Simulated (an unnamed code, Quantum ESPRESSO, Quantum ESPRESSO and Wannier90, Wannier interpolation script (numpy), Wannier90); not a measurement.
# Mn2N: anomalous Hall and Nernst conductivities from Wannier functions

Wanted: a Wannier model of Mn2N with spin–orbit coupling, checked against the run, and its Hall response.

Method: PBEsol with U = 4 eV on Mn, plane waves, spinors with spin–orbit coupling; Wannier interpolation, in Quantum ESPRESSO and Wannier90.

## Step 1: Starting point

The structure is trigonal, space group P-3m1 (No. 164). The conventional cell has a = 2.824 Å, b = 2.824 Å, c = 4.402 Å, α = 90.00°, β = 90.00°, γ = 120.00°. Nearest to Mn lie 3 N at 1.98 Å. Nearest to N lie 6 Mn at 1.98 Å. Farther neighbours and most contacts between anions are not listed.

The cell is taken from the Materials Project. The cell comes from a database of computed structures and need not be a phase that has been made.

## Step 2: The state with spin–orbit coupling

Anomalous and spin Hall currents need spin–orbit coupling here, so the states are spinors from the start. The run fixes the density and the energy scale for the windows of the Wannier step. With the coupling on, the direction of the moments lowers the symmetry and decides which components may be finite.

Starting order: parallel moments, majority spin along (0.00, 0.00, 1.00).

scf.in

```
&control
  calculation = 'scf', prefix = 'w', outdir = './tmp', pseudo_dir = './pseudo'
/
&system
  ibrav = 0, nat = 3, ntyp = 2
  ecutwfc = 86
  occupations = 'smearing', smearing = 'mv', degauss = 0.009996
  nbnd = 51
  noncolin = .true., lspinorb = .true.
  starting_magnetization(1) = 0.450, angle1(1) = 0.0000, angle2(1) = 0.0000
/
&electrons
  conv_thr = 1e-09, mixing_beta = 0.4, mixing_mode = 'plain', electron_maxstep = 100
/
CELL_PARAMETERS angstrom
 2.82427174 0.00000000 0.00000000
 -1.41213587 2.44589107 0.00000000
 0.00000000 0.00000000 4.40166500
ATOMIC_SPECIES
 Mn 1.0 Mn.upf
 N 1.0 N.upf
ATOMIC_POSITIONS crystal
 Mn 0.33333333 0.66666667 0.24516100
 Mn 0.66666667 0.33333333 0.75483900
 N 0.00000000 0.00000000 0.50000000
K_POINTS automatic
 7 7 4 0 0 0
HUBBARD ortho-atomic
 U Mn-3d 4.0
```

Run with:

```bash
> OMP_NUM_THREADS=1 mpirun -n 4 pw.x -nk 4 -in scf.in > scf.out
```

Log:

```text
[excerpt: banner, timings and solver notes left out]
Program PWSCF v.7.5 starts
     bravais-lattice index     =            0
     lattice parameter (alat)  =       5.3371  a.u.
     unit-cell volume          =     205.1905 (a.u.)^3
     number of atoms/cell      =            3
     number of atomic types    =            2
     number of electrons       =        35.00
     number of Kohn-Sham states=           51
     kinetic-energy cutoff     =      86.0000  Ry
     charge density cutoff     =     344.0000  Ry
     scf convergence threshold =      1.0E-09
     mixing beta               =       0.4000
     number of iterations used =            8  plain     mixing
     Exchange-correlation= PBESOL
                           (   1   4  10   8   0   0   0)
     Noncollinear calculation with spin-orbit
     Hubbard projectors: ortho-atomic
     Hubbard parameters of DFT+U (Dudarev formulation) in eV:
     U(Mn-3d) =  4.0000
     Internal variables: lda_plus_u =T, lda_plus_u_kind = 0
     Internal variables: orbital_resolved =F, hub_pot_fix =F, apply_U = F
     celldm(1)=   5.337100  celldm(2)=   0.000000  celldm(3)=   0.000000
     celldm(4)=   0.000000  celldm(5)=   0.000000  celldm(6)=   0.000000
     crystal axes: (cart. coord. in units of alat)
               a(1) = (   1.000000   0.000000   0.000000 )
               a(2) = (  -0.500000   0.866025   0.000000 )
               a(3) = (   0.000000   0.000000   1.558513 )
     reciprocal axes: (cart. coord. in units 2 pi/alat)
               b(1) = (  1.000000  0.577350 -0.000000 )
               b(2) = (  0.000000  1.154701  0.000000 )
               b(3) = (  0.000000 -0.000000  0.641637 )
     PseudoPot. # 1 for Mn read from file:
     ./pseudo/Mn.upf
     Pseudo is Norm-conserving + core correction, Zval = 15.0
     Generated using ONCVPSP code by D. R. Hamann
     PseudoPot. # 2 for N  read from file:
     ./pseudo/N.upf
     Pseudo is Norm-conserving + core correction, Zval =  5.0
     Generated using ONCVPSP code by D. R. Hamann
     atomic species   valence    mass     pseudopotential
     Mn               15.00     1.00000     Mn( 1.00)
     N                 5.00     1.00000     N ( 1.00)
     12 Sym. Ops., with inversion, found
   Cartesian axes
     site n.     atom                  positions (alat units)
         1        Mn     tau(   1) = (  -0.0000000   0.5773503   0.3820867  )
[... cut ...]
   -32.1378 -32.1225 -29.0451 -29.0327 -28.6412 -28.5530 -28.2808 -28.2624
     1.3139   1.6157   8.4056   9.8029   9.9722  10.6743  11.0071  11.8821
    12.0895  12.5864  12.7359  13.5620  13.8871  14.1329  14.2758  14.9759
    15.6339  15.7257  16.5799  17.8027  18.1847  19.3799  20.0073  20.8746
    21.2212  21.3372  21.5186  21.5353  22.2638  22.3531  24.2282  24.3082
    27.2738  28.3321  28.5758
          k =-0.1429 0.4124-0.1604 (  2761 PWs)   bands (ev):
   -63.5138 -63.4970 -59.8337 -59.8167 -33.0604 -33.0458 -32.7101 -32.6174
   -32.1338 -32.1157 -29.0341 -29.0175 -28.6541 -28.5457 -28.2769 -28.2541
     1.1999   1.4718   8.8734   9.9685  10.1588  10.3326  11.5289  11.7171
    11.7944  12.3071  12.5455  12.9650  13.7026  13.8490  14.2692  15.4206
    15.4597  16.2890  16.9010  17.7719  18.0438  19.0777  20.4241  20.5696
    20.6023  20.9286  21.4941  21.5371  22.1829  23.5280  24.0571  25.6942
    27.7193  27.8219  28.9386
     the Fermi energy is    17.3659 ev
!    total energy              =    -455.40311128 Ry
     estimated scf accuracy    <          2.7E-10 Ry
     smearing contrib. (-TS)   =      -0.00041771 Ry
     internal energy E=F+TS    =    -455.40269357 Ry
     The total energy is F=E-TS. E is the sum of the following terms:
     one-electron contribution =    -173.96230560 Ry
     hartree contribution      =     108.92952950 Ry
     xc contribution           =     -79.06383878 Ry
     ewald contribution        =    -311.60332982 Ry
     Hubbard energy            =       0.29725112 Ry
     total magnetization       =     0.00    -0.00     7.18 Bohr mag/cell
     absolute magnetization    =     7.57 Bohr mag/cell
     convergence has been achieved in  17 iterations
     XML data file, charge density, pseudopotentials, collected wavefunctions
     Called by init_run:
     Called by electrons:
     Called by c_bands:
     Called by *egterg:
     Called by h_psi:
                                        0.00s GPU  (     411 calls)
     General routines
     Parallel routines
     Hubbard U routines
=------------------------------------------------------------------------------=
   JOB DONE.
=------------------------------------------------------------------------------=
Note: The following floating-point exceptions are signalling: IEEE_UNDERFLOW_FLAG
Note: The following floating-point exceptions are signalling: IEEE_UNDERFLOW_FLAG
Note: The following floating-point exceptions are signalling: IEEE_UNDERFLOW_FLAG
Note: The following floating-point exceptions are signalling: IEEE_UNDERFLOW_FLAG
Note: The following floating-point exceptions are signalling: IEEE_UNDERFLOW_FLAG
Note: The following floating-point exceptions are signalling: IEEE_UNDERFLOW_FLAG
Note: The following floating-point exceptions are signalling: IEEE_UNDERFLOW_FLAG
```

Wall time 44 s (4 MPI ranks of Arm Neoverse V2, shared host).

Numbers from this step:

```yaml
fermi_energy: 17.37 eV
magnetization: 0, 0, 7.18 μB
absolute_magnetization: 7.57 μB
```

Spin moment in the sphere by atom:

| atom | x (μB) | y (μB) | z (μB) | size |
| --- | --- | --- | --- | --- |
| Mn1 | 0.00 | 0.00 | 3.24 | 3.24 |
| Mn2 | 0.00 | 0.00 | 3.24 | 3.24 |
| N3 | 0.00 | 0.00 | -0.16 | 0.16 |

The run ends ferromagnetic, in the typed pattern.

## Step 3: Reference path

A path that lies mostly off the mesh serves as the test of the interpolation.

bands.in

```
&control
  calculation = 'bands', prefix = 'w', outdir = './tmp', pseudo_dir = './pseudo', verbosity = 'low'
/
&system
  ibrav = 0, nat = 3, ntyp = 2
  ecutwfc = 86
  occupations = 'smearing', smearing = 'mv', degauss = 0.009996
  nbnd = 51
  noncolin = .true., lspinorb = .true.
  starting_magnetization(1) = 0.450, angle1(1) = 0.0000, angle2(1) = 0.0000
/
&electrons
  conv_thr = 1e-09, mixing_beta = 0.4, mixing_mode = 'plain', electron_maxstep = 100, diago_full_acc = .true.
/
CELL_PARAMETERS angstrom
 2.82427174 0.00000000 0.00000000
 -1.41213587 2.44589107 0.00000000
 0.00000000 0.00000000 4.40166500
ATOMIC_SPECIES
 Mn 1.0 Mn.upf
 N 1.0 N.upf
ATOMIC_POSITIONS crystal
 Mn 0.33333333 0.66666667 0.24516100
 Mn 0.66666667 0.33333333 0.75483900
 N 0.00000000 0.00000000 0.50000000
K_POINTS crystal_b
6
 0.00000000 0.00000000 0.00000000 10
 0.50000000 0.00000000 0.00000000 10
 0.33333333 0.33333333 0.00000000 10
 0.00000000 0.00000000 0.00000000 10
 0.00000000 0.00000000 0.50000000 10
 0.50000000 0.00000000 0.50000000 10
HUBBARD ortho-atomic
 U Mn-3d 4.0
```

Run with:

```bash
> OMP_NUM_THREADS=1 mpirun -n 4 pw.x -nk 4 -in bands.in > bands.out
```

Log:

```text
[excerpt: banner, timings and solver notes left out]
[banner, memory and clock lines left out]
     bravais-lattice index     =            0
     lattice parameter (alat)  =       5.3371  a.u.
     unit-cell volume          =     205.1905 (a.u.)^3
     number of atoms/cell      =            3
     number of atomic types    =            2
     number of electrons       =        35.00
     number of Kohn-Sham states=           51
     kinetic-energy cutoff     =      86.0000  Ry
     charge density cutoff     =     344.0000  Ry
     Exchange-correlation= PBESOL
[...]
-63.5057 -63.5045 -59.8215 -59.8195 -33.0729 -33.0696 -32.6589 -32.6587
   -32.1336 -32.1313 -29.0526 -29.0472 -28.5973 -28.5963 -28.2728 -28.2706
     1.3814   1.7203   8.1877   9.6783   9.9739  10.8079  11.1703  11.8035
    12.7269  12.8171  12.9013  13.2696  13.6604  13.9167  14.1885  14.6059
    15.7269  16.0750  16.5685  17.9323  18.4742  19.2639  19.5663  20.2205
    21.1035  21.2104  21.3062  21.5251  22.6317  23.3361  23.9204  25.6458
    25.7796  26.6569  28.8874
     XML data file, pseudopotentials, collected wavefunctions
                                        0.00s GPU  (     470 calls)
     Hubbard U routines
     Hubbard U routines
```

The job ended after 34 s (4 MPI ranks).

## Step 4: States on the Wannier mesh

This interface needs every point of a uniform mesh, without symmetry, and many empty states for the outer window.

nscf.in

```
&control
  calculation = 'nscf', prefix = 'w', outdir = './tmp', pseudo_dir = './pseudo', verbosity = 'low'
/
&system
  ibrav = 0, nat = 3, ntyp = 2
  ecutwfc = 86
  occupations = 'smearing', smearing = 'mv', degauss = 0.009996
  nbnd = 66
  noncolin = .true., lspinorb = .true.
  starting_magnetization(1) = 0.450, angle1(1) = 0.0000, angle2(1) = 0.0000
  nosym = .true., noinv = .true.
/
&electrons
  conv_thr = 1e-09, mixing_beta = 0.4, mixing_mode = 'plain', electron_maxstep = 100, diago_full_acc = .true.
/
CELL_PARAMETERS angstrom
 2.82427174 0.00000000 0.00000000
 -1.41213587 2.44589107 0.00000000
 0.00000000 0.00000000 4.40166500
ATOMIC_SPECIES
 Mn 1.0 Mn.upf
 N 1.0 N.upf
ATOMIC_POSITIONS crystal
 Mn 0.33333333 0.66666667 0.24516100
 Mn 0.66666667 0.33333333 0.75483900
 N 0.00000000 0.00000000 0.50000000
K_POINTS crystal
75
 0.0000000000 0.0000000000 0.0000000000 0.01333333
 0.0000000000 0.0000000000 0.3333333333 0.01333333
 0.0000000000 0.0000000000 0.6666666667 0.01333333
 ... (the rest of the uniform mesh)
HUBBARD ortho-atomic
 U Mn-3d 4.0
```

Run with:

```bash
> OMP_NUM_THREADS=1 mpirun -n 4 pw.x -nk 4 -in nscf.in > nscf.out
```

Log:

```text
[excerpt: banner, timings and solver notes left out]
[banner, memory and clock lines left out]
     bravais-lattice index     =            0
     lattice parameter (alat)  =       5.3371  a.u.
     unit-cell volume          =     205.1905 (a.u.)^3
     number of atoms/cell      =            3
     number of atomic types    =            2
     number of electrons       =        35.00
     number of Kohn-Sham states=           66
     kinetic-energy cutoff     =      86.0000  Ry
     charge density cutoff     =     344.0000  Ry
[...]
12.1044  12.2559  12.4021  12.9205  13.5429  13.8899  14.1477  14.9361
    15.5569  16.9112  17.1887  17.4742  17.9729  19.2838  20.0903  20.3622
    20.4712  20.8836  21.3595  21.6133  22.0517  23.3706  24.9604  26.1521
    26.7726  28.0632  28.1220  29.3150  29.4955  30.7670  31.7530  32.8555
    33.1765  34.3205  36.2008  37.2762  37.3191  38.3722  39.3317  40.1544
    40.7681  41.6194
     the Fermi energy is    17.3984 ev
     (compare with:    17.3659 eV, computed in scf)
     XML data file, pseudopotentials, collected wavefunctions
                                        0.00s GPU  (     683 calls)
     Hubbard U routines
     Hubbard U routines
```

Wall time 67 s (4 MPI ranks).

## Step 5: Overlaps, projections and spin matrices

Overlaps between neighbouring points give spreads and the position operator; the spin matrices serve the spin current.

pw2wan.in

```
&inputpp
  outdir = './tmp', prefix = 'w', seedname = 'w'
  write_mmn = .true., write_amn = .true., write_spn = .true., spn_formatted = .true.
/
```

Run with:

```bash
> OMP_NUM_THREADS=1 mpirun -n 4 pw2wannier90.x -in pw2wan.in > pw2wannier90.out
```

Log:

```text
[excerpt: banner, timings and solver notes left out]
[banner, memory and clock lines left out]
     Reading nscf_save data
     ./tmp/w.save/
     IMPORTANT: XC functional enforced from input :
     Exchange-correlation= PBESOL
                           (   1   4  10   8   0   0   0)
     Any further DFT definition will be discarded
     Please, verify this is what you really want
     Reading collected, re-writing distributed wavefunctions
      Spin CASE ( non-collinear )
  Wannier mode is: standalone
  -----------------
  *** Reading nnkp
  -----------------
[...]
-0.000005    0.577353    0.382085  2  1  1    1.000000
[... cut ...]
  *** Compute  A projections
  Number of local k points =       75
  AMN calculated
  ---------------
  *** Compute  M
  ---------------
  Number of local k points =       75
  MMN calculated
  ------------------
  *** Compute  Spin
  ------------------
  Number of local k points =       75
  SPIN calculated
  *** Orbital terms are not computed
  *** SHC terms are not computed
  ----------------
  *** Write bands
  ----------------
  *** Plot info is not printed
  *** Parity info is not printed
  ------------
  *** Stop pp
  ------------
     Internal routines:
     Internal routines:
```

Wall time 21 s (4 MPI ranks); 85 s of CPU time.

## Step 6: Wannier90

The subspace is chosen for smoothness across the zone with the frozen states kept; with no localisation steps the functions are the projections of the trial orbitals on that subspace.

w.win

```
num_wann = 32
num_bands = 50
exclude_bands = 1-16
dis_win_max = 39.78
dis_froz_max = 19.37
dis_num_iter = 40
dis_conv_tol = 1e-7
dis_mix_ratio = 0.8
num_iter = 0
conv_tol = 1e-6
conv_window = 4
num_print_cycles = 50
guiding_centres = true
spinors = true
spn_formatted = true
write_u_matrices = true
begin projections
f=0.333333,0.666667,0.245161:s;d
f=0.666667,0.333333,0.754839:s;d
f=0.000000,0.000000,0.500000:s;p
end projections
begin unit_cell_cart
ang
 2.82427174 0.00000000 0.00000000
 -1.41213587 2.44589107 0.00000000
 0.00000000 0.00000000 4.40166500
end unit_cell_cart
begin atoms_frac
Mn 0.33333333 0.66666667 0.24516100
Mn 0.66666667 0.33333333 0.75483900
N 0.00000000 0.00000000 0.50000000
end atoms_frac
mp_grid = 5 5 3
begin kpoints
 0.0000000000 0.0000000000 0.0000000000
 0.0000000000 0.0000000000 0.3333333333
 0.0000000000 0.0000000000 0.6666666667
 ... (the rest of the uniform mesh)
end kpoints
```

Run with:

```bash
> OMP_NUM_THREADS=1 mpirun -n 4 wannier90.x w > wannier90.out
```

Log:

```text
[excerpt: banners, tables of k-points and intermediate centres left out]
                                    SYSTEM
                                    ------
                              Lattice Vectors (Ang)
                    a_1     2.824272   0.000000   0.000000
                    a_2    -1.412136   2.445891   0.000000
                    a_3     0.000000   0.000000   4.401665
                   Unit Cell Volume:      30.40609  (Ang^3)
                        Reciprocal-Space Vectors (Ang^-1)
                    b_1     2.224710   1.284437  -0.000000
                    b_2     0.000000   2.568874   0.000000
                    b_3     0.000000  -0.000000   1.427456
 *----------------------------------------------------------------------------*
 |   Site       Fractional Coordinate          Cartesian Coordinate (Ang)     |
 +----------------------------------------------------------------------------+
 | mn   1   0.33333   0.66667   0.24516   |   -0.00000   1.63059   1.07912    |
 | mn   2   0.66667   0.33333   0.75484   |    1.41214   0.81530   3.32255    |
 | n    1   0.00000   0.00000   0.50000   |    0.00000   0.00000   2.20083    |
 *----------------------------------------------------------------------------*
                                ------------
[... cut ...]
  WF centre and spread   14  (  1.412181,  0.815271,  4.086789 )     2.20057379
  WF centre and spread   15  (  1.412136,  0.815297,  3.327775 )     0.58805863
  WF centre and spread   16  (  1.412142,  0.815294,  3.318332 )     0.71720493
  WF centre and spread   17  (  1.412137,  0.812641,  3.358159 )     0.59968329
  WF centre and spread   18  (  1.412139,  0.795088,  3.390899 )     0.75133420
  WF centre and spread   19  (  1.412136,  0.817965,  3.358160 )     0.59968599
  WF centre and spread   20  (  1.412139,  0.835803,  3.390897 )     0.75133103
  WF centre and spread   21  (  1.412137,  0.790439,  3.323437 )     0.59310116
  WF centre and spread   22  (  1.412143,  0.761109,  3.312775 )     0.71296110
  WF centre and spread   23  (  1.412137,  0.840192,  3.323437 )     0.59310159
  WF centre and spread   24  (  1.412142,  0.869533,  3.312776 )     0.71295167
  WF centre and spread   25  (  0.000000, -0.000000,  2.200833 )     1.08552121
  WF centre and spread   26  (  0.000000, -0.000000,  2.200833 )     1.29274017
  WF centre and spread   27  (  0.000000, -0.000000,  2.200833 )     1.16985509
  WF centre and spread   28  (  0.000000, -0.000000,  2.200833 )     1.05427387
  WF centre and spread   29  (  0.000000, -0.000000,  2.200833 )     1.13962580
  WF centre and spread   30  (  0.000000, -0.000000,  2.200833 )     1.05634139
  WF centre and spread   31  (  0.000000, -0.000000,  2.200833 )     1.13962053
  WF centre and spread   32  ( -0.000000, -0.000000,  2.200833 )     1.05633129
  Sum of centres and spreads ( 16.945630, 29.350693, 70.426640 )    30.94090129
         Spreads (Ang^2)       Omega I      =    22.201454893
        ================       Omega D      =     0.295277788
                               Omega OD     =     8.444168677
    Final Spread (Ang^2)       Omega Total  =    30.940901358
 Writing checkpoint file w.chk... done
 *---------------------------------------------------------------------------*
 |                               PLOTTING                                    |
 *---------------------------------------------------------------------------*
 *===========================================================================*
 *===========================================================================*
 All done: wannier90 exiting
```

Hardware: 4 MPI ranks.

Wannier90's subspace iteration was stopped at its cap, which is common practice; the check of the interpolation is the first test of the model.

Read from the output:

* gauge-invariant spread: 22.20 Å²
* diagonal spread: 0.2953 Å²
* off-diagonal spread: 8.444 Å²
* total spread: 30.94 Å²

[end of part 1 of 3]

[Logs and program files are shortened in this print: banners, set-up blocks, solver, clock and traceback lines can be left out without a mark of their own.]

[Logs are printed without paths, hosts, clocks, repeated set-up lines and the standing remarks that a program may print on its own settings, such as how far it seeks lower states.]

[Hosts, paths, dates, database ids (printed as entryN), source tags and the programs' standing remarks are cut or masked in the printed files.]

[Where a cell is said to come from a database of computed structures, the database is the Materials Project.]

[Lattice constants of own cells that a recipe calls measured were typed without a cited source.]
